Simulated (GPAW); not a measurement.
# WBrCl3O: convergence and level of theory in optics

How far do the settings move the optical read-outs of WBrCl3O?

Method: DFT, PBE, plane-wave PAW (GPAW data sets), scalar-relativistic, RPA, optical limit, in GPAW 26.7.0.

## 1. Set-up

It takes space group P1 (No. 1, triclinic). Conventional cell: a = 3.877 Å, b = 6.791 Å, c = 6.845 Å, α = 84.80°, β = 73.59°, γ = 73.50°. W has 2 O at 1.84 to 2.04 Å and 3 Cl at 2.32 to 2.33 Å and 1 Br at 2.48 Å nearest. Br has 1 W at 2.48 Å nearest. Cl has 1 W at 2.33 Å nearest. Nearest to Cl lie 1 W at 2.32 Å. Nearest to Cl lie 1 W at 2.33 Å. Nearest to O lie 2 W at 1.84 to 2.04 Å. Farther neighbours and most contacts between anions are not listed.

## 2. Ground state

First the ground state: is it a metal or has it a gap?

This step: DFT, PBE, plane-wave PAW (GPAW data sets), scalar-relativistic, ground state (GPAW 26.7.0).

Contents of gs.py:

```python
from ase import Atoms
from ase.dft.bandgap import bandgap
from gpaw import GPAW, PW, FermiDirac

atoms = Atoms(['W', 'Br', 'Cl', 'Cl', 'Cl', 'O'],
              cell=[[3.877146955700, 0.000000000000, 0.000000000000],
                    [1.928729770000, 6.511032658000, 0.000000000000],
                    [1.933958394300, 0.074054125400, 6.565975414800]],
              scaled_positions=[[0.036066000000, 0.997819000000, 0.996431000000],
                                [0.816627000000, 0.193393000000, 0.318121000000],
                                [0.317019000000, 0.813893000000, 0.695272000000],
                                [0.132790000000, 0.692589000000, 0.182135000000],
                                [0.013454000000, 0.303843000000, 0.811206000000],
                                [0.562043000000, 0.998463000000, 0.996836000000]],
              pbc=[True, True, True])
atoms.calc = GPAW(mode=PW(500), xc='PBE', kpts={'size': (6, 4, 4), 'gamma': True},
                  occupations=FermiDirac(0.05), maxiter=150, txt='gs.txt')
print('energy (eV)', atoms.get_potential_energy())
print('Fermi level (eV)', atoms.calc.get_fermi_level())
print('valence electrons', atoms.calc.get_number_of_electrons())
print('gap (eV)', bandgap(atoms.calc, output=None)[0])
print('direct gap (eV)', bandgap(atoms.calc, direct=True, output=None)[0])
atoms.calc.write('gs.gpw')
```

Run with:

```console
$ OMP_NUM_THREADS=1 python gs.py
```

Numbers of over 12 decimals in the logs are rounded to 6 here.

The log of the run:

```text
__  _  _
 | _ |_)|_||  |
 |__||  | ||/\| - 26.7.0

Versions:
  Python: 3.12.14
  ASE:    3.29.0
  Numpy:  2.5.5
  Scipy:  1.18.1
  Libxc:  7.0.0

Input parameters:
  mode=PW(ecut=500.0),
  kpts=MonkhorstPack(size=(6, 4, 4), gamma=True),
  maxiter=150,
  occupations=Occupations(name='fermi-dirac', width=0.05, fixmagmom=False),
  xc=XC(name='PBE')

Diagonalizing LCAO Hamiltonian
Converting LCAO to pw mode

[...]
|         31 |         9.294 |     0.000 |
|         32 |         9.422 |     0.000 |

Gap: 1.520 eV
Transition (v -> c):
  (s=0, k=45, n=23, [0.50, 0.25, -0.25]) -> (s=0, k=0, n=24, [0.00, 0.00, 0.00])
Direct/indirect transitions are different
Direct gap: 1.575 eV
Transition at: (s=0, k=0, n=23, [0.00, 0.00, 0.00])

--- standard output ---
energy (eV) -30.110627
Fermi level (eV) 0.982619
valence electrons 48.0
gap (eV) 1.520282
direct gap (eV) 1.575305
[key lines of the parts left out:]
Converged in 12 steps
Free energy:     -30.110627
dipole moment: (-3.580100, 42.193193, 41.651664)  # |e|*Ang
```

It took 2.4 min on 1 thread of Arm Neoverse V1, shared host; peak memory 0.36 GiB.

Read-outs, printed or worked out from the files:

| Item | Value |
| --- | --- |
| energy | -30.11 eV |
| Fermi energy | 0.9826 eV |
| gap on the k-mesh | 1.520 eV |
| direct gap on the mesh | 1.575 eV |
| electrons | 48 |

There is a gap, 1.52 eV on this mesh (points off the mesh can give less), so no carriers' term is needed.

## 3. Bands for the response

At the fixed density, many empty bands are solved on the mesh of the response, since the spectrum sums over them.

This step: DFT, PBE, plane-wave PAW (GPAW data sets), scalar-relativistic, bands at fixed density (GPAW 26.7.0).

Contents of nscf.py:

```python
from ase.dft.bandgap import bandgap
from gpaw import GPAW, FermiDirac

calc = GPAW('gs.gpw').fixed_density(kpts={'size': (8, 4, 4), 'gamma': True}, nbands=83, convergence={'bands': 77},
                                    occupations=FermiDirac(0.001), txt='nscf.txt')
print('gap (eV)', bandgap(calc, output=None)[0])
print('direct gap (eV)', bandgap(calc, direct=True, output=None)[0])
print('top band over the Fermi level (eV)', min(calc.get_eigenvalues(kpt=k)[76] for k in range(len(calc.get_ibz_k_points()))) - calc.get_fermi_level())
calc.write('full.gpw', mode='all')
```

Run with:

```console
$ OMP_NUM_THREADS=1 python nscf.py
```

The log of the run:

```text
Diagonalizing LCAO Hamiltonian
Converting LCAO to pw mode
convergence criteria:
- Maximum integral of absolute [eigenst]ate change: 4e-08 eV^2 / valence electron
maximum number of iterations: 150

SCF iterations
|iter     |      energy | eigst |  dens |
|iter:   1||             | +3.46 |       |
|iter:   2||             | +2.26 |       |
|iter:   3||             | +1.33 |       |
[...]
|iter:  17||             | -6.79 |       |
|iter:  18||             | -7.14 |       |
|iter:  19||             | -7.51c|       |
SCF steps: 19
  __  _  _
 | _ |_)|_||  |
 |__||  | ||/\| - 26.7.0

Versions:
  Python: 3.12.14
  ASE:    3.29.0
  Numpy:  2.5.5
  Scipy:  1.18.1
  Libxc:  7.0.0

Input parameters:
  mode=PW(ecut=500.0),
  convergence={'bands': 77},
  gpts=array([20, 36, 36]),
  kpts=MonkhorstPack(size=(8, 4, 4), gamma=True),
  maxiter=150,
  nbands=83,
  occupations=Occupations(name='fermi-dirac', width=0.001, fixmagmom=False),
  parallel={},
  xc=XC(name='PBE')

--- standard output ---
gap (eV) 1.520282
direct gap (eV) 1.575305
top band over the Fermi level (eV) 24.428212
```

The job ended after 12 min (1 thread; peak memory 0.69 GiB).

## 4. Dielectric function, RPA

Local fields let the induced charge screen the field inside the cell, which as a rule lowers ε, most along directions where the density is uneven.

This step: DFT, PBE, plane-wave PAW (GPAW data sets), scalar-relativistic, RPA, optical limit (GPAW 26.7.0).

Contents of df.py:

```python
from gpaw.response.df import DielectricFunction

df = DielectricFunction('full.gpw', frequencies={'type': 'nonlinear', 'domega0': 0.03, 'omega2': 8},
                        ecut=80,
                        eta=0.15,
                        nbands=77,
                        txt='df.txt')
for direction in ['x', 'y', 'z']:
    df.get_dielectric_function(xc='RPA', direction=direction, filename=f'df_{direction}.csv')
```

Run with:

```console
$ OMP_NUM_THREADS=1 python df.py
```

The log of the run:

```text
Using integrator: PointIntegrator
NonLinearFrequencyDescriptor(from 0.000 to 101.651 eV, 542 points)
Nonperiodic BCs:  [False False False]
Using integrator: PointIntegrator
NonLinearFrequencyDescriptor(from 0.000 to 101.651 eV, 542 points)
Nonperiodic BCs:  [False False False]

Calculating chi0 body with:
    Ground state adapter containing:
    Number of spins: 1
    Number of kpoints: 128
    Number of irreducible kpoints: 68
    Number of completely occupied states: 24
    Number of partially occupied states: 24

    Linear response parametrization:
    q_c: [0.0, 0.0, 0.0]
[...]
Calculating chi0 optical extensions with:
    Ground state adapter containing:
    Number of spins: 1
    Number of kpoints: 128
    Number of irreducible kpoints: 68
    Number of completely occupied states: 24
    Number of partially occupied states: 24

    Linear response parametrization:
    Number of frequency points: 542
    Planewave cutoff: 80.0
    Number of bands: 77
    Number of planewaves: 263
    Broadening (eta): 0.15
Integrating chi0 head and wings.

Symmetries of q_c:
    Direct symmetries (Uq -> q): 1
    Indirect symmetries (TUq -> q): 1
In total 2 allowed symmetries.

68 groups of equivalent kpoints. 46.875% reduction.

Integral kind: spectral function wings
```

It took 2.2 min on 1 thread; peak memory 2.1 GiB.

This step gave:

```
electronic dielectric constant ε∞, mean over x, y and z (by symmetry where fewer were run) : 3.979
```

The Im ε has structure finer than the step of the table below, so its rows give means over 1 eV, whole bins alone (the curve runs from 0 to 19.9 eV). Peaks (eV: height): E ∥ x 2.9: 8.56, 7.8: 2.81, 9.1: 2.69; E ∥ y 2.5: 1.99, 7.6: 2.68, 9.1: 4.48; E ∥ z 2.4: 2.57, 7.5: 3.24, 8.9: 3.61.

Sum at mesh points, not converged in k; values under the direct gap are tails of Lorentzian lines. Table of Im ε by photon energy; means over each step:

```csv
photon energy (eV),E ∥ x,E ∥ y,E ∥ z
1,0.178,0.0802,0.153
2,2.22,0.981,1.82
3,5.76,1.44,1.42
4,1.88,0.956,0.894
5,1.34,0.642,0.658
6,0.735,0.924,1.15
7,0.678,1.46,1.89
8,1.73,2.15,2.56
9,1.95,3.15,3.00
10,1.75,2.29,2.24
11,1.51,1.89,1.82
12,1.69,1.87,1.81
13,1.65,1.55,1.51
14,1.47,1.30,1.27
15,1.18,1.29,1.27
16,1.16,1.37,1.26
17,1.10,1.14,1.10
18,0.996,0.948,0.895
19,0.905,0.818,0.785
```

## 5. Long-range kernel, α = 0.2 with scissors of 1 eV

A model kernel that shifts strength to the edge, as excitons do.

This step: DFT, PBE, plane-wave PAW (GPAW data sets), scalar-relativistic, linear-response TDDFT with the long-range kernel, α = 0.2, optical limit (GPAW 26.7.0).

Contents of df.py:

```python
from gpaw.response.df import DielectricFunction

df = DielectricFunction('full.gpw', frequencies={'type': 'nonlinear', 'domega0': 0.03, 'omega2': 8},
                        ecut=80,
                        eta=0.15,
                        nbands=77,
                        eshift=1,
                        txt='df.txt')
for direction in ['x']:
    df.get_dielectric_function(xc='LR0.2', direction=direction, filename=f'df_{direction}.csv')
```

Run with:

```console
$ OMP_NUM_THREADS=1 python df.py
```

The log of the run:

```text
Using integrator: PointIntegrator
NonLinearFrequencyDescriptor(from 0.000 to 101.651 eV, 542 points)
Nonperiodic BCs:  [False False False]
Using integrator: PointIntegrator
NonLinearFrequencyDescriptor(from 0.000 to 101.651 eV, 542 points)
Nonperiodic BCs:  [False False False]

Calculating chi0 body with:
    Ground state adapter containing:
    Number of spins: 1
    Number of kpoints: 128
    Number of irreducible kpoints: 68
    Number of completely occupied states: 24
    Number of partially occupied states: 24

    Linear response parametrization:
    q_c: [0.0, 0.0, 0.0]
[...]
Calculating chi0 optical extensions with:
    Ground state adapter containing:
    Number of spins: 1
    Number of kpoints: 128
    Number of irreducible kpoints: 68
    Number of completely occupied states: 24
    Number of partially occupied states: 24

    Linear response parametrization:
    Number of frequency points: 542
    Planewave cutoff: 80.0
    Number of bands: 77
    Number of planewaves: 263
    Broadening (eta): 0.15
Integrating chi0 head and wings.

Symmetries of q_c:
    Direct symmetries (Uq -> q): 1
    Indirect symmetries (TUq -> q): 1
In total 2 allowed symmetries.

68 groups of equivalent kpoints. 46.875% reduction.

Integral kind: spectral function wings
```

Elapsed: 1.8 min, on 1 thread; peak memory 2.1 GiB.

Numbers from this step:

- electronic dielectric constant ε∞ along x: 4.205

The Im ε has structure finer than the step of the table below, so its rows give means over 0.5 eV, whole bins alone (the curve runs from 0 to 19.9 eV). Peaks (eV: height): base run 2.86: 8.56, 7.79: 2.81, 9.09: 2.69; long-range kernel, α = 0.2 with scissors of 1 eV 3.81: 9.26, 8.77: 2.94, 10.10: 2.78.

The runs together. Im ε against photon energy; means over each step:

```csv
photon energy (eV),base run,"long-range kernel, α = 0.2 with scissors of 1 eV"
0.5,0.0578,0.0237
1.0,0.155,0.0535
1.5,0.514,0.101
2.0,2.59,0.202
2.5,4.10,0.628
3.0,6.88,3.10
3.5,3.31,4.91
4.0,1.86,7.08
4.5,1.23,3.20
5.0,1.16,1.84
5.5,1.56,1.25
6.0,0.536,1.19
6.5,0.613,1.59
7.0,0.582,0.554
7.5,1.46,0.643
8.0,1.91,0.620
8.5,1.11,1.57
9.0,2.27,1.95
9.5,1.92,1.16
10.0,1.78,2.38
10.5,1.63,1.96
11.0,1.44,1.82
11.5,1.70,1.66
12.0,1.70,1.47
12.5,1.62,1.73
13.0,1.67,1.72
13.5,1.62,1.64
14.0,1.48,1.68
14.5,1.27,1.63
15.0,1.15,1.47
15.5,1.18,1.27
16.0,1.17,1.16
16.5,1.09,1.19
17.0,1.11,1.18
17.5,1.09,1.09
18.0,1.00,1.11
18.5,0.893,1.09
19.0,0.878,1.00
19.5,1.01,0.897
```

ε∞ along x goes from 4.78 to 4.21, at about the same cost with the bands' step included (this step alone took 1.8 min, against 2.2 min). Kernel and scissors change together here, so their effects are mixed. The two runs hold different numbers of directions, so their times don't compare closely.

## 6. Fewer bands

Against step 4, at the same geometry, the band count changes.

How many empty bands does the window need?

This step: DFT, PBE, plane-wave PAW (GPAW data sets), scalar-relativistic, RPA, optical limit (GPAW 26.7.0).

Contents of df.py:

```python
from gpaw.response.df import DielectricFunction

df = DielectricFunction('full.gpw', frequencies={'type': 'nonlinear', 'domega0': 0.03, 'omega2': 8},
                        ecut=80,
                        eta=0.15,
                        nbands=41,
                        txt='df.txt')
for direction in ['x']:
    df.get_dielectric_function(xc='RPA', direction=direction, filename=f'df_{direction}.csv')
```

Run with:

```console
$ OMP_NUM_THREADS=1 python df.py
```

The log of the run:

```text
Using integrator: PointIntegrator
NonLinearFrequencyDescriptor(from 0.000 to 89.005 eV, 530 points)
Nonperiodic BCs:  [False False False]
Using integrator: PointIntegrator
NonLinearFrequencyDescriptor(from 0.000 to 89.005 eV, 530 points)
Nonperiodic BCs:  [False False False]

Calculating chi0 body with:
    Ground state adapter containing:
    Number of spins: 1
    Number of kpoints: 128
    Number of irreducible kpoints: 68
    Number of completely occupied states: 24
    Number of partially occupied states: 24

    Linear response parametrization:
    q_c: [0.0, 0.0, 0.0]
[...]
Calculating chi0 optical extensions with:
    Ground state adapter containing:
    Number of spins: 1
    Number of kpoints: 128
    Number of irreducible kpoints: 68
    Number of completely occupied states: 24
    Number of partially occupied states: 24

    Linear response parametrization:
    Number of frequency points: 530
    Planewave cutoff: 80.0
    Number of bands: 41
    Number of planewaves: 263
    Broadening (eta): 0.15
Integrating chi0 head and wings.

Symmetries of q_c:
    Direct symmetries (Uq -> q): 1
    Indirect symmetries (TUq -> q): 1
In total 2 allowed symmetries.

68 groups of equivalent kpoints. 46.875% reduction.

Integral kind: spectral function wings
```

It took 57 s on 1 thread; peak memory 2 GiB.

This step gave:

```
electronic dielectric constant ε∞ along x : 4.597
```

The runs together. The Im ε by photon energy; read off at these points:

```csv
photon energy (eV),base run,fewer bands
0.0,0,0
1.0,0.149,0.148
2.0,2.77,2.75
2.1,3.57,3.55
2.9,8.29,8.28
3.0,6.83,6.85
4.0,1.84,1.84
5.0,1.07,0.989
5.4,1.99,1.83
6.0,0.481,0.474
7.0,0.501,0.510
7.8,2.79,-
8.0,1.82,-
9.0,2.54,-
10.0,1.81,-
11.0,1.42,-
12.0,1.74,-
13.0,1.70,-
14.0,1.49,-
15.0,1.15,-
16.0,1.18,-
17.0,1.11,-
18.0,1.01,-
19.0,0.864,-
```

ε∞ along x goes from 4.78 to 4.60, at about the same cost with the bands' step included (this step alone took 57 s, against 2.2 min). The two runs hold different numbers of directions, so their times don't compare closely.

## 7. Another setting tried

In this try the input is made faulty on purpose, to show what that does.

This step: DFT, PBE, plane-wave PAW (GPAW data sets), scalar-relativistic, linear-response TDDFT with the alda2 kernel, optical limit (GPAW 26.7.0).

Contents of df.py:

```python
from gpaw.response.df import DielectricFunction

df = DielectricFunction('full.gpw', frequencies={'type': 'nonlinear', 'domega0': 0.03, 'omega2': 8},
                        ecut=80,
                        eta=0.15,
                        nbands=77,
                        txt='df.txt')
for direction in ['x']:
    df.get_dielectric_function(xc='ALDA2', direction=direction, filename=f'df_{direction}.csv')
```

Run with:

```console
$ OMP_NUM_THREADS=1 python df.py
```

The log of the run:

```text
Using integrator: PointIntegrator
NonLinearFrequencyDescriptor(from 0.000 to 101.651 eV, 542 points)
Nonperiodic BCs:  [False False False]
Using integrator: PointIntegrator
NonLinearFrequencyDescriptor(from 0.000 to 101.651 eV, 542 points)
Nonperiodic BCs:  [False False False]

Calculating chi0 body with:
    Ground state adapter containing:
    Number of spins: 1
    Number of kpoints: 128
    Number of irreducible kpoints: 68
    Number of completely occupied states: 24
    Number of partially occupied states: 24

    Linear response parametrization:
    q_c: [0.0, 0.0, 0.0]
    Number of frequency points: 542
    Planewave cutoff: 80.0
    Number of bands: 77
    Number of planewaves: 263
    Broadening (eta): 0.15

Integrating chi0 body.

Symmetries of q_c:
    Direct symmetries (Uq -> q): 1
    Indirect symmetries (TUq -> q): 1
In total 2 allowed symmetries.

68 groups of equivalent kpoints. 46.875% reduction.

Integral kind: spectral function

Calculating chi0 optical extensions with:
    Ground state adapter containing:
    Number of spins: 1
    Number of kpoints: 128
    Number of irreducible kpoints: 68
    Number of completely occupied states: 24
    Number of partially occupied states: 24

    Linear response parametrization:
    Number of frequency points: 542
    Planewave cutoff: 80.0
    Number of bands: 77
    Number of planewaves: 263
    Broadening (eta): 0.15
Integrating chi0 head and wings.

Symmetries of q_c:
    Direct symmetries (Uq -> q): 1
    Indirect symmetries (TUq -> q): 1
In total 2 allowed symmetries.

68 groups of equivalent kpoints. 46.875% reduction.

Integral kind: spectral function wings

--- standard output ---
[traceback left out]
AssertionError
```

It took 1.7 min on 1 thread; peak memory 2 GiB.

The run ended with an error.

The fault put into the input: a kernel that the program lacks.

The cure is a kernel that the program knows, such as RPA or ALDA.

## 8. Bootstrap kernel with scissors of 1.5 eV

The bootstrap kernel takes its long-range strength from the dielectric function itself, with no typed parameter.

This step: DFT, PBE, plane-wave PAW (GPAW data sets), scalar-relativistic, linear-response TDDFT with the bootstrap kernel, optical limit (GPAW 26.7.0).

Changes to df.py since step 7:

```diff
@@ -6,4 +6,5 @@
                         nbands=77,
+                        eshift=1.5,
                         txt='df.txt')
 for direction in ['x']:
-    df.get_dielectric_function(xc='ALDA2', direction=direction, filename=f'df_{direction}.csv')
+    df.get_dielectric_function(xc='Bootstrap', direction=direction, filename=f'df_{direction}.csv')
```

Run with:

```console
$ OMP_NUM_THREADS=1 python df.py
```

The log of the run:

```text
Using integrator: PointIntegrator
NonLinearFrequencyDescriptor(from 0.000 to 101.651 eV, 542 points)
Nonperiodic BCs:  [False False False]
Using integrator: PointIntegrator
NonLinearFrequencyDescriptor(from 0.000 to 101.651 eV, 542 points)
Nonperiodic BCs:  [False False False]

Calculating chi0 body with:
    Ground state adapter containing:
    Number of spins: 1
    Number of kpoints: 128
    Number of irreducible kpoints: 68
    Number of completely occupied states: 24
    Number of partially occupied states: 24

    Linear response parametrization:
    q_c: [0.0, 0.0, 0.0]
[...]
Calculating chi0 optical extensions with:
    Ground state adapter containing:
    Number of spins: 1
    Number of kpoints: 128
    Number of irreducible kpoints: 68
    Number of completely occupied states: 24
    Number of partially occupied states: 24

    Linear response parametrization:
    Number of frequency points: 542
    Planewave cutoff: 80.0
    Number of bands: 77
    Number of planewaves: 263
    Broadening (eta): 0.15
Integrating chi0 head and wings.

Symmetries of q_c:
    Direct symmetries (Uq -> q): 1
    Indirect symmetries (TUq -> q): 1
In total 2 allowed symmetries.

68 groups of equivalent kpoints. 46.875% reduction.

Integral kind: spectral function wings
```

The job ended after 1.8 min (1 thread; peak memory 2.1 GiB).

Read-outs, printed or worked out from the files:

```
electronic dielectric constant ε∞ along x : 4.485
```

(Part 1 of 2 ends here.)

[Machine, clock and banner lines and Python warnings are left out of the logs.]

[Logs are printed without paths, hosts, clocks, repeated set-up lines and the standing remarks that a program may print on its own settings, such as how far it seeks lower states.]

[Hosts, paths, dates, database ids (printed as entryN), source tags and the programs' standing remarks are cut or masked in the printed files.]
